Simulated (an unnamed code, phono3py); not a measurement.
```cif
data_te2mo
_symmetry_space_group_name_H-M 'P6_3/mmc'
_symmetry_Int_Tables_number 194
_cell_length_a 3.5566
_cell_length_b 3.5566
_cell_length_c 15.3420
_cell_angle_alpha 90.000
_cell_angle_beta 90.000
_cell_angle_gamma 120.000
_cell_volume 168.07
loop_
_atom_site_label
_atom_site_type_symbol
_atom_site_symmetry_multiplicity
_atom_site_Wyckoff_symbol
_atom_site_fract_x
_atom_site_fract_y
_atom_site_fract_z
_atom_site_occupancy
Te1 Te 4 f 0.33333 0.66667 0.63215 1
Mo1 Mo 2 c 0.33333 0.66667 0.25000 1
_calc_subject 'Te2Mo (P6_3/mmc): thermal conductivity with phono3py'
_calc_method 'DFT PBE, scalar-relativistic, plane waves, PAW; phono3py on the unnamed code's force constants (and 1 further level or step)'
_calc_program 'unnamed code and phono3py 4.10.0'
_calc_settings_of_one_run 'third order supercell 4×4×1, 4×4×1 supercell, pair cutoff 5.222 Å, dipole term on, q-mesh of the transport sums 17×17×3, isotopes natural, solver RTA, delta function tetrahedron'
_calc_notes 'The last step of the mesh series (23x23x5 to 29x29x7) moves κ at 300 K by +2.2 %, while the coarsest mesh gives 44 % of the densest value.'
_calc_kappa_at_300_k_rta_natural_isotopes_mesh_17x17x3 '21.6 W/m/K'
_calc_kappa_at_300_k_rta_pure_mesh_17x17x3 '22.7 W/m/K'
_calc_kappa_at_300_k_lbte_mesh_17x17x3 '23.9 W/m/K'
_calc_kappa_at_300_k_with_coherences_mesh_17x17x3 '21.6 W/m/K'
_calc_kappa_at_300_k_no_dipole_term_mesh_17x17x3 '20.6 W/m/K'
```

Wall times in the study that this comes from, which may hold more runs than are used here (PBE, Te2Mo, 6 atoms in the unit cell, supercell 4×4×1, third-order supercell 4×4×1), on shared hosts:

| program | run | k-mesh | cutoff | dense mesh | hardware | runs | wall time |
| --- | --- | --- | --- | --- | --- | --- | --- |
| phono3py | three-phonon scattering from given force constants | – | – | 17×17×3 | 8 threads of Intel Xeon at 2.70GHz | 10 | 13 s to 3.7 min each |
| phono3py | three-phonon scattering from given force constants (altered settings) | – | – | 5×5×1 | 8 threads of Intel Xeon at 2.70GHz | 1 | 1.2 s |
| phono3py | three-phonon scattering from given force constants (altered settings) | – | – | 7×7×1 | 8 threads of Intel Xeon at 2.70GHz | 1 | 1.2 s |
| phono3py | three-phonon scattering from given force constants (altered settings) | – | – | 11×11×3 | 8 threads of Intel Xeon at 2.70GHz | 1 | 4.2 s |
| phono3py | three-phonon scattering from given force constants | – | – | 15×15×3 | 8 threads of Intel Xeon at 2.70GHz | 1 | 13 s |
| phono3py | three-phonon scattering from given force constants | – | – | 19×19×5 | 8 threads of Intel Xeon at 2.70GHz | 1 | 60 s |
| phono3py | three-phonon scattering from given force constants | – | – | 23×23×5 | 8 threads of Intel Xeon at 2.70GHz | 2 | 1.7 to 96 s each |
| phono3py | three-phonon scattering from given force constants | – | – | 29×29×7 | 8 threads of Intel Xeon at 2.70GHz | 1 | 7.4 min |
| phono3py | three-phonon scattering from given force constants (altered settings) | – | – | 17×17×3 | 8 threads of Intel Xeon at 2.70GHz | 1 | 18 s |
| phono3py | three-phonon scattering from given force constants (altered settings) | – | – | – | 8 threads of Intel Xeon at 2.70GHz | 1 | 4 s |
| unnamed code | finite-displacement phonons and thermal conductivity | 8×8×2 | 420 eV | 17×17×3 | 1 × NVIDIA GB200 with 18 threads of Arm Neoverse V2 | 1 | 17 min |

Each time is that of one step. Some steps read the files of earlier runs, which need not all be listed here.

[Logs are printed without paths, hosts, clocks, repeated set-up lines and the standing remarks that a program may print on its own settings, such as how far it seeks lower states.]

[Hosts, paths, dates, database ids (printed as entryN), source tags and the programs' standing remarks are cut or masked in the printed files.]

[A step with changed settings may run another functional than the one named; its input shows which.]
